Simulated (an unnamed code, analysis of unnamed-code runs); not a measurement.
# Migration in Be2C (Fm-3m): Na_i hop between interstitial places, charge +1, part 2 of 2

Wanted: path and barrier of a jump of Na in Be2C (Fm-3m) at charge +1. The case: Na_i hop between interstitial places, in a cell of 48 host atoms with 1 Na put in.

unnamed code; plane-wave PAW DFT, PBE; nudged elastic band between two relaxed defect structures at fixed charge in a uniform background.

So far: The starting structure; Relaxation of the start point, charge +1; Relaxation of the end point, charge +1.

### 4. Nudged elastic band, charge +1

5 movable images are laid between the ends on straight lines. Each image feels the true force across the path and a spring force along it. The highest image is set to climb to the top of the path.

This step: plane-wave PAW DFT, PBE; nudged elastic band between two relaxed defect structures at fixed charge in a uniform background.

Contents of qp1.neb/input.yaml:

```yaml
crystal:
  lattice:
    - [-4.32839412, 4.32839412, 4.32839412]
    - [4.32839412, -4.32839412, 4.32839412]
    - [4.32839412, 4.32839412, -4.32839412]
  atoms:
    - { symbol: Be, position: [-0.00270271, -0.00285834, 0.25052508] }
    - { symbol: Be, position: [-0.00273117, 0.25088389, -0.0032446] }
    - { symbol: Be, position: [0.00296028, 0.49995653, 0.75335231] }
    - { symbol: Be, position: [0.00296913, 0.75375771, 0.49959877] }
    - { symbol: Be, position: [0.25105002, -0.00290036, -0.00328226] }
    - { symbol: Be, position: [0.24634794, 0.2462016, 0.74867768] }
    - { symbol: Be, position: [0.22891297, 0.49986632, 0.49958259] }
    - { symbol: Be, position: [0.24635028, 0.74902913, 0.24580905] }
    - { symbol: Be, position: [0.50013251, 0.00284441, 0.75341632] }
    - { symbol: Be, position: [0.50017493, 0.22882975, 0.49961043] }
    - { symbol: Be, position: [0.50016087, 0.50006544, 0.22848222] }
    - { symbol: Be, position: [0.50010239, 0.75372967, 0.00242503] }
    - { symbol: Be, position: [0.75387427, 0.00279036, 0.49958958] }
    - { symbol: Be, position: [0.7491962, 0.24618049, 0.24582115] }
    - { symbol: Be, position: [0.75392102, 0.49998487, 0.0024584] }
    - { symbol: Be, position: [0.77131007, 0.77113403, 0.77074562] }
    - { symbol: Be, position: [0.0029706, 0.00280869, 0.74865543] }
    - { symbol: Be, position: [-0.00275432, 0.24615746, 0.4995933] }
    - { symbol: Be, position: [-0.00270138, 0.49998406, 0.24583864] }
    - { symbol: Be, position: [0.00297585, 0.74903686, 0.00244102] }
    - { symbol: Be, position: [0.24636331, -0.00285354, 0.49959889] }
    - { symbol: Be, position: [0.22901665, 0.2287966, 0.22839183] }
    - { symbol: Be, position: [0.24632386, 0.49995659, -0.00324829] }
    - { symbol: Be, position: [0.25105367, 0.75373466, 0.75334267] }
    - { symbol: Be, position: [0.50011217, -0.00289015, 0.24580961] }
    - { symbol: Be, position: [0.50013702, 0.24623257, -0.00321157] }
    - { symbol: Be, position: [0.50015313, 0.49996133, 0.77077457] }
    - { symbol: Be, position: [0.50007537, 0.77114562, 0.49964803] }
    - { symbol: Be, position: [0.74917869, 0.00279784, 0.00243662] }
    - { symbol: Be, position: [0.75391027, 0.25090216, 0.75339448] }
    - { symbol: Be, position: [0.77125925, 0.49994226, 0.49956412] }
    - { symbol: Be, position: [0.75391974, 0.75376435, 0.25052868] }
    - { symbol: C, position: [0.000131, -3.271e-05, -0.00041358] }
    - { symbol: C, position: [8.983e-05, 0.2499488, 0.74958826] }
    - { symbol: C, position: [0.0001234, 0.49996288, 0.49959754] }
    - { symbol: C, position: [0.00012711, 0.74997082, 0.2495868] }
    - { symbol: C, position: [0.2501197, -3.58e-05, 0.74958794] }
    - { symbol: C, position: [0.2454663, 0.24536081, 0.49959703] }
    - { symbol: C, position: [0.24550245, 0.49996809, 0.24494874] }
    - { symbol: C, position: [0.2501069, 0.74994735, -0.00043286] }
    - { symbol: C, position: [0.50011755, -2.392e-05, 0.49959487] }
    - { symbol: C, position: [0.50010391, 0.24532609, 0.24497244] }
    - { symbol: C, position: [0.50013445, 0.49997127, -0.0003976] }
    - { symbol: C, position: [0.50012151, 0.7546108, 0.75422078] }
    - { symbol: C, position: [0.75011885, -5.112e-05, 0.24958036] }
    - { symbol: C, position: [0.75010927, 0.24997331, -0.00039511] }
    - { symbol: C, position: [0.75473381, 0.49995506, 0.75421424] }
    - { symbol: C, position: [0.75474659, 0.75458321, 0.49957687] }
    - { symbol: Na, position: [0.50010278, 0.49997392, 0.49960376] }
total_charge: 1
basis:
  ecutwfc: 420
  xc_grid: 2
hamiltonian:
  xc: pbe
kpoints:
  mp_grid: { grid: [1, 1, 1] }
scf:
  occupations: { method: fixed }
  max_iter: 80
output:
  forces: true
neb:
  images: 5
  f_tol: 0.03
  climbing: true
  initial_path: linear
  max_iterations: 45
  order_check: false
  final_atoms:
    - { symbol: Be, position: [0.00481531, -0.01887932, 0.25191176] }
    - { symbol: Be, position: [0.00473951, 0.25228567, -0.01926859] }
[... 4 atom lines left out ...]
    - { symbol: Be, position: [0.27595891, 0.52348335, 0.52309901] }
[... 2 atom lines left out ...]
    - { symbol: Be, position: [0.50761925, 0.25229878, 0.50569297] }
[... 7 atom lines left out ...]
    - { symbol: Be, position: [0.00478923, 0.25229329, 0.523105] }
    - { symbol: Be, position: [0.00483037, 0.52348881, 0.2519265] }
[... 2 atom lines left out ...]
    - { symbol: Be, position: [0.27596777, 0.2523279, 0.2519101] }
[... 4 atom lines left out ...]
    - { symbol: Be, position: [0.50763572, 0.50137443, 0.75478543] }
    - { symbol: Be, position: [0.50763053, 0.75515765, 0.50099275] }
[... 9 atom lines left out ...]
    - { symbol: C, position: [0.25939365, 0.25229558, 0.5065437] }
    - { symbol: C, position: [0.25940329, 0.50691746, 0.25193614] }
[... 9 atom lines left out ...]
    - { symbol: Na, position: [0.0047806, 0.25227675, 0.25192741] }
```

Command:

```sh
dft run input.yaml --threads 4 --pin off --max-ram 7536MiB --backend cpu --events-out ev --progress --plain --runs-dir out
```

Numbers of over 12 decimals in the logs are rounded to 6 here.

Log:

```text
[...]
Warning: neb: disabling space-group detection — the band's intermediate images generally break the endpoint symmetry, so no spatial operation reduces the k-mesh or symmetrises the density, except that a semilocal band can use its path's symmetry ahead of [...]
[...]
parallel-image band execution: 4 concurrent image workers
NEB image 0
Crystal: 49 atoms, lattice volume = 324.370 Å³
Basis set: ecut = 420 eV, 6363 PW (Γ), exchange–correlation on 108×108×108 points (8 copies of the dense FFT grid, shifted against one another)
Bands: 117, of which v1, the nominal top of the filled ones, is band 68 counted from 1 (67 counted from 0)
Symmetry: 1 space group operations
k-points: 1
[...]
SCF iter   1: F=—  HF=-8479.562848 eV  |F-HF|=—  |Δ(HF+E_count)|=         —  Δρ=1.08e-2  dr2=7.00e-1  ethr=1.77e-3  ⟨swp⟩=5.0  Hψ=447  notcnv=0  defer=46
[...]
SCF iter   7: F=-8479.352145 eV  HF=-8479.352145 eV  |F-HF|=6.40e-9  |Δ(HF+E_count)|=   4.39e-7  Δρ=3.13e-6  dr2=2.85e-8  ethr=7.35e-11  ⟨swp⟩=5.0  Hψ=322  notcnv=0
SCF 1 converged in 7 iterations: F = -8479.352145 eV  dr2 = 2.85e-8
[...]
NSCF: frozen V_eff on 1 k-points
NEB image 6
SCF iter   1: F=—  HF=-8479.562801 eV  |F-HF|=—  |Δ(HF+E_count)|=         —  Δρ=1.08e-2  dr2=7.00e-1  ethr=1.77e-3  ⟨swp⟩=5.0  Hψ=447  notcnv=0  defer=46
[...]
SCF iter   7: F=-8479.352143 eV  HF=-8479.352143 eV  |F-HF|=6.71e-9  |Δ(HF+E_count)|=   4.33e-7  Δρ=3.14e-6  dr2=2.75e-8  ethr=7.35e-11  ⟨swp⟩=5.0  Hψ=321  notcnv=0
SCF 2 converged in 7 iterations: F = -8479.352143 eV  dr2 = 2.75e-8
[...]
NEB end point (image 0): max|allowed force component| = 3.640e-3 eV/Å (the criterion of neb.relax_end_points is 1.000e-2)
NEB end point (image 6): max|allowed force component| = 7.973e-3 eV/Å (the criterion of neb.relax_end_points is 1.000e-2)
NEB image 1
SCF iter   1: F=—  HF=-8476.313823 eV  |F-HF|=—  |Δ(HF+E_count)|=         —  Δρ=1.16e-2  dr2=7.67e-1  ethr=1.77e-3  ⟨swp⟩=4.0  Hψ=440  notcnv=0  defer=46
[...]
SCF iter   7: F=-8476.102616 eV  HF=-8476.102616 eV  |F-HF|=6.78e-9  |Δ(HF+E_count)|=   5.83e-7  Δρ=3.80e-6  dr2=5.15e-8  ethr=7.35e-11  ⟨swp⟩=4.0  Hψ=398  notcnv=0
SCF 3 converged in 7 iterations: F = -8476.102616 eV  dr2 = 5.15e-8
NEB image 2
SCF iter   1: F=—  HF=-8466.896231 eV  |F-HF|=—  |Δ(HF+E_count)|=         —  Δρ=1.89e-2  dr2=1.84e0  ethr=1.77e-3  ⟨swp⟩=4.0  Hψ=445  notcnv=0  defer=46
[...]
SCF iter   8: F=-8466.422148 eV  HF=-8466.422148 eV  |F-HF|=5.46e-9  |Δ(HF+E_count)|=   3.53e-8  Δρ=2.51e-6  dr2=2.20e-8  ethr=7.35e-11  ⟨swp⟩=5.0  Hψ=307  notcnv=0
SCF 4 converged in 8 iterations: F = -8466.422148 eV  dr2 = 2.20e-8
NEB image 3
SCF iter   1: F=—  HF=-8666.534723 eV  |F-HF|=—  |Δ(HF+E_count)|=         —  Δρ=2.87e-1  dr2=1.63e3  ethr=1.77e-3  ⟨swp⟩=7.0  Hψ=525  notcnv=0  defer=46
[...]
SCF iter  10: F=-8459.242581 eV  HF=-8459.242581 eV  |F-HF|=1.84e-8  |Δ(HF+E_count)|=   4.83e-7  Δρ=3.83e-6  dr2=5.41e-8  ethr=7.35e-11  ⟨swp⟩=4.0  Hψ=395  notcnv=0
SCF 5 converged in 10 iterations: F = -8459.242581 eV  dr2 = 5.41e-8
NEB image 4
SCF iter   1: F=—  HF=-8466.898141 eV  |F-HF|=—  |Δ(HF+E_count)|=         —  Δρ=1.89e-2  dr2=1.84e0  ethr=1.77e-3  ⟨swp⟩=4.0  Hψ=445  notcnv=0  defer=46
[...]
SCF iter   8: F=-8466.424809 eV  HF=-8466.424809 eV  |F-HF|=5.04e-9  |Δ(HF+E_count)|=   3.46e-8  Δρ=2.51e-6  dr2=2.16e-8  ethr=7.35e-11  ⟨swp⟩=5.0  Hψ=321  notcnv=0
SCF 6 converged in 8 iterations: F = -8466.424809 eV  dr2 = 2.16e-8
NEB image 5
SCF iter   1: F=—  HF=-8476.315367 eV  |F-HF|=—  |Δ(HF+E_count)|=         —  Δρ=1.16e-2  dr2=7.66e-1  ethr=1.77e-3  ⟨swp⟩=4.0  Hψ=440  notcnv=0  defer=46
[...]
SCF iter   7: F=-8476.104126 eV  HF=-8476.104126 eV  |F-HF|=6.28e-9  |Δ(HF+E_count)|=   5.68e-7  Δρ=3.27e-6  dr2=4.25e-8  ethr=7.35e-11  ⟨swp⟩=5.0  Hψ=329  notcnv=0
SCF 7 converged in 7 iterations: F = -8476.104126 eV  dr2 = 4.25e-8
NEB iter   1: max|band force component| = 2.432e1 eV/Å  barrier→ = 20.1096 eV  barrier← = 20.1096 eV  Δτ_max = 0.1159 Å  (54 SCF iters)
NEB image 1
[...]
SCF iter   6: F=-8477.010828 eV  HF=-8477.010828 eV  |F-HF|=1.03e-8  |Δ(HF+E_count)|=   4.16e-8  Δρ=4.65e-6  dr2=4.69e-8  ethr=7.35e-11  ⟨swp⟩=4.0  Hψ=325  notcnv=0
SCF 8 converged in 6 iterations: F = -8477.010828 eV  dr2 = 4.69e-8
NEB image 2
[...]
SCF iter   7: F=-8470.108698 eV  HF=-8470.108698 eV  |F-HF|=3.74e-9  |Δ(HF+E_count)|=   4.80e-8  Δρ=2.92e-6  dr2=2.13e-8  ethr=7.35e-11  ⟨swp⟩=4.0  Hψ=323  notcnv=0
SCF 9 converged in 7 iterations: F = -8470.108698 eV  dr2 = 2.13e-8
NEB image 3
[...]
SCF iter   7: F=-8465.442258 eV  HF=-8465.442258 eV  |F-HF|=3.02e-9  |Δ(HF+E_count)|=   1.47e-7  Δρ=3.56e-6  dr2=3.82e-8  ethr=7.35e-11  ⟨swp⟩=4.0  Hψ=309  notcnv=0
SCF 10 converged in 7 iterations: F = -8465.442258 eV  dr2 = 3.82e-8
NEB image 4
[...]
SCF iter   7: F=-8470.111202 eV  HF=-8470.111202 eV  |F-HF|=3.20e-9  |Δ(HF+E_count)|=   4.79e-8  Δρ=2.97e-6  dr2=2.23e-8  ethr=7.35e-11  ⟨swp⟩=4.0  Hψ=323  notcnv=0
SCF 11 converged in 7 iterations: F = -8470.111202 eV  dr2 = 2.23e-8
NEB image 5
[...]
SCF iter   6: F=-8477.012440 eV  HF=-8477.012440 eV  |F-HF|=1.15e-8  |Δ(HF+E_count)|=   2.96e-8  Δρ=4.66e-6  dr2=4.60e-8  ethr=7.35e-11  ⟨swp⟩=5.0  Hψ=326  notcnv=0
SCF 12 converged in 6 iterations: F = -8477.012440 eV  dr2 = 4.60e-8
NEB iter   2: max|band force component| = 1.851e1 eV/Å  barrier→ = 13.9099 eV  barrier← = 13.9099 eV  Δτ_max = 0.2000 Å  (33 SCF iters)
NEB image 1
[...]
SCF iter   7: F=-8478.195576 eV  HF=-8478.195576 eV  |F-HF|=1.38e-8  |Δ(HF+E_count)|=   6.99e-8  Δρ=2.39e-6  dr2=2.18e-8  ethr=7.35e-11  ⟨swp⟩=4.0  Hψ=264  notcnv=0
SCF 13 converged in 7 iterations: F = -8478.195576 eV  dr2 = 2.18e-8
NEB image 2
[...]
SCF iter   7: F=-8474.847605 eV  HF=-8474.847606 eV  |F-HF|=2.99e-8  |Δ(HF+E_count)|=   1.14e-7  Δρ=4.55e-6  dr2=7.02e-8  ethr=7.35e-11  ⟨swp⟩=4.0  Hψ=324  notcnv=0
SCF 14 converged in 7 iterations: F = -8474.847605 eV  dr2 = 7.02e-8
NEB image 3
[...]
SCF iter   7: F=-8472.470887 eV  HF=-8472.470887 eV  |F-HF|=1.88e-8  |Δ(HF+E_count)|=   2.70e-7  Δρ=5.42e-6  dr2=8.31e-8  ethr=7.35e-11  ⟨swp⟩=4.0  Hψ=325  notcnv=0
SCF 15 converged in 7 iterations: F = -8472.470887 eV  dr2 = 8.31e-8
NEB image 4
[...]
SCF 17 converged in 7 iterations: F = -8478.196547 eV  dr2 = 1.78e-8
NEB iter   3: max|band force component| = 8.010e0 eV/Å  barrier→ = 6.8813 eV  barrier← = 6.8813 eV  Δτ_max = 0.1674 Å  (35 SCF iters)
[...]
NEB iter   4: max|band force component| = 3.057e0 eV/Å  barrier→ = 4.7760 eV  barrier← = 4.7760 eV  Δτ_max = 0.1072 Å  (35 SCF iters)
[...]
NEB iter   5: max|band force component| = 6.381e-1 eV/Å  barrier→ = 4.4118 eV  barrier← = 4.4118 eV  Δτ_max = 0.0323 Å  (33 SCF iters)
[...]
NEB iter   6: max|band force component| = 2.358e-1 eV/Å  barrier→ = 4.3746 eV  barrier← = 4.3746 eV  CI = image 3  Δτ_max = 0.0104 Å  (33 SCF iters)
[...]
NEB iter   7: max|band force component| = 4.320e-2 eV/Å  barrier→ = 4.3604 eV  barrier← = 4.3604 eV  CI = image 3  Δτ_max = 0.0030 Å  (26 SCF iters)
NEB image 1
[...]
SCF iter   5: F=-8478.345971 eV  HF=-8478.345971 eV  |F-HF|=1.78e-9  |Δ(HF+E_count)|=   2.37e-8  Δρ=1.61e-6  dr2=6.85e-9  ethr=7.35e-11  ⟨swp⟩=4.0  Hψ=273  notcnv=0
SCF 38 converged in 5 iterations: F = -8478.345971 eV  dr2 = 6.85e-9
NEB image 2
[...]
SCF iter   4: F=-8476.174793 eV  HF=-8476.174793 eV  |F-HF|=1.65e-8  |Δ(HF+E_count)|=   1.95e-7  Δρ=5.49e-6  dr2=7.06e-8  ethr=7.35e-11  ⟨swp⟩=4.0  Hψ=320  notcnv=0
SCF 39 converged in 4 iterations: F = -8476.174793 eV  dr2 = 7.06e-8
NEB image 3
[...]
SCF iter   4: F=-8474.991890 eV  HF=-8474.991890 eV  |F-HF|=8.34e-9  |Δ(HF+E_count)|=   5.62e-8  Δρ=3.97e-6  dr2=3.61e-8  ethr=7.35e-11  ⟨swp⟩=4.0  Hψ=320  notcnv=0
SCF 40 converged in 4 iterations: F = -8474.991890 eV  dr2 = 3.61e-8
NEB image 4
[...]
SCF iter   4: F=-8476.174966 eV  HF=-8476.174966 eV  |F-HF|=1.73e-8  |Δ(HF+E_count)|=   1.87e-7  Δρ=5.55e-6  dr2=7.26e-8  ethr=7.35e-11  ⟨swp⟩=4.0  Hψ=320  notcnv=0
SCF 41 converged in 4 iterations: F = -8476.174966 eV  dr2 = 7.26e-8
NEB image 5
[...]
SCF iter   5: F=-8478.346243 eV  HF=-8478.346243 eV  |F-HF|=1.90e-9  |Δ(HF+E_count)|=   2.28e-8  Δρ=1.66e-6  dr2=7.21e-9  ethr=7.35e-11  ⟨swp⟩=4.0  Hψ=273  notcnv=0
SCF 42 converged in 5 iterations: F = -8478.346243 eV  dr2 = 7.21e-9
NEB image 1
[...]
NEB image 2
[...]
NEB image 4
[...]
NEB image 5
[...]
NEB image 3
[...]
the band table was solved once a step of the walk had ended and its energy, with any forces and stress, was formed, with the checks that follow a solve (694 applications of the Hamiltonian). They found nothing against the state; [...]
NEB iter   8: max|band force component| = 1.377e-2 eV/Å  barrier→ = 4.3603 eV  barrier← = 4.3603 eV  CI = image 3  Δτ_max = 0.0000 Å  (22 SCF iters)
SCF converged after 4 iterations
Free energy (F): -8474.991890 eV
[...]
Internal energy: -8474.991890 eV  (E = F + TS)
E sigma→0 (E₀):  -8474.991890 eV
Fermi energy:    10.057809 eV
[...]
--- Forces (eV/Å), atoms counted from 1 ---
  atom   1  Be     0.00139972    -0.00030763    -0.00170700
  atom   2  Be     0.00185076    -0.00245154    -0.00102219
  [... 4 atoms left out ...]
  atom   7  Be     0.00076720     0.00735294    -0.00737596
  [... 10 atoms left out ...]
  atom  18  Be    -0.00188757    -0.00085822    -0.00232484
  atom  19  Be    -0.00135474    -0.00175514    -0.00044917
  [... 2 atoms left out ...]
  atom  22  Be    -0.00014638    -0.00920637     0.00911165
  [... 4 atoms left out ...]
  atom  27  Be    -0.00187231     0.00235412     0.00090487
  [... 10 atoms left out ...]
  atom  38  C      0.00366197     0.00056103    -0.00066792
  atom  39  C     -0.00350941    -0.00037087     0.00038346
  [... 9 atoms left out ...]
  atom  49  Na    -0.00056108     0.00080564    -0.00086608
  max |Σ_I F_I| component: 2.74e-6 eV/Å
--- Band table (eV) ---
[...]
this run last wrote the band of iteration 8 to <dir>
--- NEB band (7 images, 8 band iterations, 271 SCF iterations) ---
  forward barrier  = 4.360255 eV
  backward barrier = 4.360254 eV
  climbing image's point = of an order that was not read
  energies are F+E_penalty+E_count in eV, relative to image 0
  image     s (Å)  Δ vs image 0  max|band force component| (eV/Å)
      0    0.0000      0.000000                                 —
      1    0.6730      1.006175                          8.279e-3
      2    1.3460      3.177352                          1.374e-2
  *   3    2.0190      4.360255                          9.210e-3
      4    2.6921      3.177180                          1.377e-2
      5    3.3652      1.005902                          8.242e-3
      6    4.0382      0.000002                                 —
  climbing-image geometry (image 3):
  cell:  # Å, volume = 324.3698 Å³
    - [-4.32839412, 4.32839412, 4.32839412]
    - [4.32839412, -4.32839412, 4.32839412]
    - [4.32839412, 4.32839412, -4.32839412]
  atoms:
    - { symbol: Be, position: [0.009123, -0.002102, 0.264696] }
    - { symbol: Be, position: [0.009051, 0.265065, -0.002519] }
    - { symbol: Be, position: [-0.003315, 0.497740, 0.748518] }
    - { symbol: Be, position: [-0.003299, 0.748895, 0.497385] }
    - { symbol: Be, position: [0.252450, -0.022260, -0.022623] }
    - { symbol: Be, position: [0.252453, 0.243204, 0.764545] }
    - { symbol: Be, position: [0.252456, 0.576767, 0.576675] }
    - { symbol: Be, position: [0.252453, 0.764881, 0.242820] }
    - { symbol: Be, position: [0.508207, 0.004647, 0.753138] }
    - { symbol: Be, position: [0.495786, 0.241229, 0.508029] }
    - { symbol: Be, position: [0.495858, 0.508468, 0.240884] }
    - { symbol: Be, position: [0.508224, 0.753510, 0.004287] }
    - { symbol: Be, position: [0.752437, 0.000892, 0.500526] }
    - { symbol: Be, position: [0.758955, 0.251911, 0.251546] }
    - { symbol: Be, position: [0.752472, 0.500909, 0.000544] }
    - { symbol: Be, position: [0.745953, 0.745410, 0.745045] }
    - { symbol: Be, position: [-0.003315, -0.001242, 0.747236] }
    - { symbol: Be, position: [0.009059, 0.243803, 0.510643] }
    - { symbol: Be, position: [0.009114, 0.511033, 0.243489] }
    - { symbol: Be, position: [-0.003301, 0.747619, -0.001616] }
    - { symbol: Be, position: [0.252453, -0.012618, 0.508702] }
    - { symbol: Be, position: [0.252457, 0.175530, 0.174810] }
    - { symbol: Be, position: [0.252455, 0.509062, -0.013020] }
    - { symbol: Be, position: [0.252453, 0.774514, 0.774141] }
    - { symbol: Be, position: [0.508208, 0.003374, 0.254138] }
    - { symbol: Be, position: [0.508222, 0.254526, 0.003004] }
    - { symbol: Be, position: [0.495850, 0.487198, 0.754039] }
    - { symbol: Be, position: [0.495795, 0.754374, 0.486828] }
    - { symbol: Be, position: [0.758954, 0.006856, 0.006477] }
    - { symbol: Be, position: [0.752433, 0.251358, 0.750975] }
    - { symbol: Be, position: [0.745955, 0.500356, 0.499978] }
    - { symbol: Be, position: [0.752476, 0.751380, 0.250996] }
    - { symbol: C, position: [0.002012, -0.000775, -0.001160] }
    - { symbol: C, position: [-0.004036, 0.247889, 0.747517] }
    - { symbol: C, position: [0.002013, 0.502603, 0.502240] }
    - { symbol: C, position: [-0.004000, 0.747906, 0.247533] }
    - { symbol: C, position: [0.252453, -0.003452, 0.755334] }
    - { symbol: C, position: [0.252456, 0.218654, 0.533318] }
    - { symbol: C, position: [0.252454, 0.533608, 0.218211] }
    - { symbol: C, position: [0.252454, 0.755715, -0.003810] }
    - { symbol: C, position: [0.508910, 0.004361, 0.503987] }
    - { symbol: C, position: [0.502901, 0.249669, 0.249284] }
    - { symbol: C, position: [0.508946, 0.504381, 0.004008] }
    - { symbol: C, position: [0.502898, 0.753046, 0.752683] }
    - { symbol: C, position: [0.754129, 0.003597, 0.249953] }
    - { symbol: C, position: [0.754126, 0.250344, 0.003241] }
    - { symbol: C, position: [0.750781, 0.501923, 0.748280] }
    - { symbol: C, position: [0.750783, 0.748672, 0.501571] }
    - { symbol: Na, position: [0.252455, 0.376131, 0.375764] }
```

It took 57 s on 4 threads of Arm Neoverse V2, shared host; peak memory 1.1 GiB; 2.5 min of CPU time.

The path, image by image:

| image | path (Å) | energy (eV) | Na49: x, y, z (Å) |
| --- | --- | --- | --- |
| 0 | 0.000 | 0.0000 | 2.162, 2.163, 2.166 |
| 1 | 0.673 | 1.0062 | 2.162, 1.907, 1.910 |
| 2 | 1.346 | 3.1774 | 2.162, 1.531, 1.534 |
| 3 | 2.019 | 4.3603 | 2.162, 1.091, 1.094 |
| 4 | 2.692 | 3.1772 | 2.162, 0.651, 0.655 |
| 5 | 3.365 | 1.0059 | 2.162, 0.276, 0.279 |
| 6 | 4.038 | 0.0000 | 2.162, 0.019, 0.022 |

This step gave:

| Property | Result |
| --- | --- |
| free energy | -8474.9919 eV |
| barrier forward | 4.360 eV |
| barrier backward | 4.360 eV |
| end less start | 1.82e-6 eV |
| hop length | 3.032 Å |

Track of the atom that was set to move:

| image | x (Å) | y (Å) | z (Å) | nearest neighbour | distance (Å) |
| --- | --- | --- | --- | --- | --- |
| 0 | 2.162 | 2.163 | 2.166 | Be | 2.033 |
| 1 | 2.162 | 1.907 | 1.91 | Be | 1.937 |
| 2 | 2.162 | 1.531 | 1.534 | Be | 1.802 |
| 3 | 2.162 | 1.091 | 1.094 | Be | 1.738 |
| 4 | 2.162 | 0.651 | 0.655 | Be | 1.802 |
| 5 | 2.162 | 0.276 | 0.279 | Be | 1.937 |
| 6 | 2.162 | 0.019 | 0.022 | Be | 2.033 |

The band met its tolerance of 0.03 eV/Å after 8 iterations, with image 3 on top (the start counts as 0). Na49, which moves farthest between the ends, has 8 Be at 2.03 Å and 6 C at 2.20 Å nearest at the start and 2 Be at 1.74 Å and 2 C at 1.93 Å at the top.

### 5. What came out

* barrier forward: 4.36 eV
* barrier backward: 4.36 eV
* end less start: 0.00 eV
* hop length: 3.03 Å
* band iterations, as the log counts them: 8

In words: The top of the band lies 4.36 eV above the start and 4.36 eV above the end, which are alike in energy and neighbours. With an assumed prefactor of 1e13 per second it gives one hop a second along this one path at about 1690 K; whether such hops link up through the crystal wasn't checked. At the top Na49 stands 1.74 Å from its nearest Be, 0.29 Å closer than at the start. The order of the top as a saddle was not checked for all atoms, so a bent path could be lower. No image-charge correction is applied; it largely cancels along a path if the charge stays localised alike. Limits: sampling at the zone centre alone can move energies of charged and open-shell states by tenths of an eV or more in cells of this size; periodic copies of the defect are only 7.5 Å apart.

[Logs are printed without paths, hosts, clocks, repeated set-up lines and the standing remarks that a program may print on its own settings, such as how far it seeks lower states.]

[Hosts, paths, dates, database ids (printed as entryN), source tags and the programs' standing remarks are cut or masked in the printed files.]
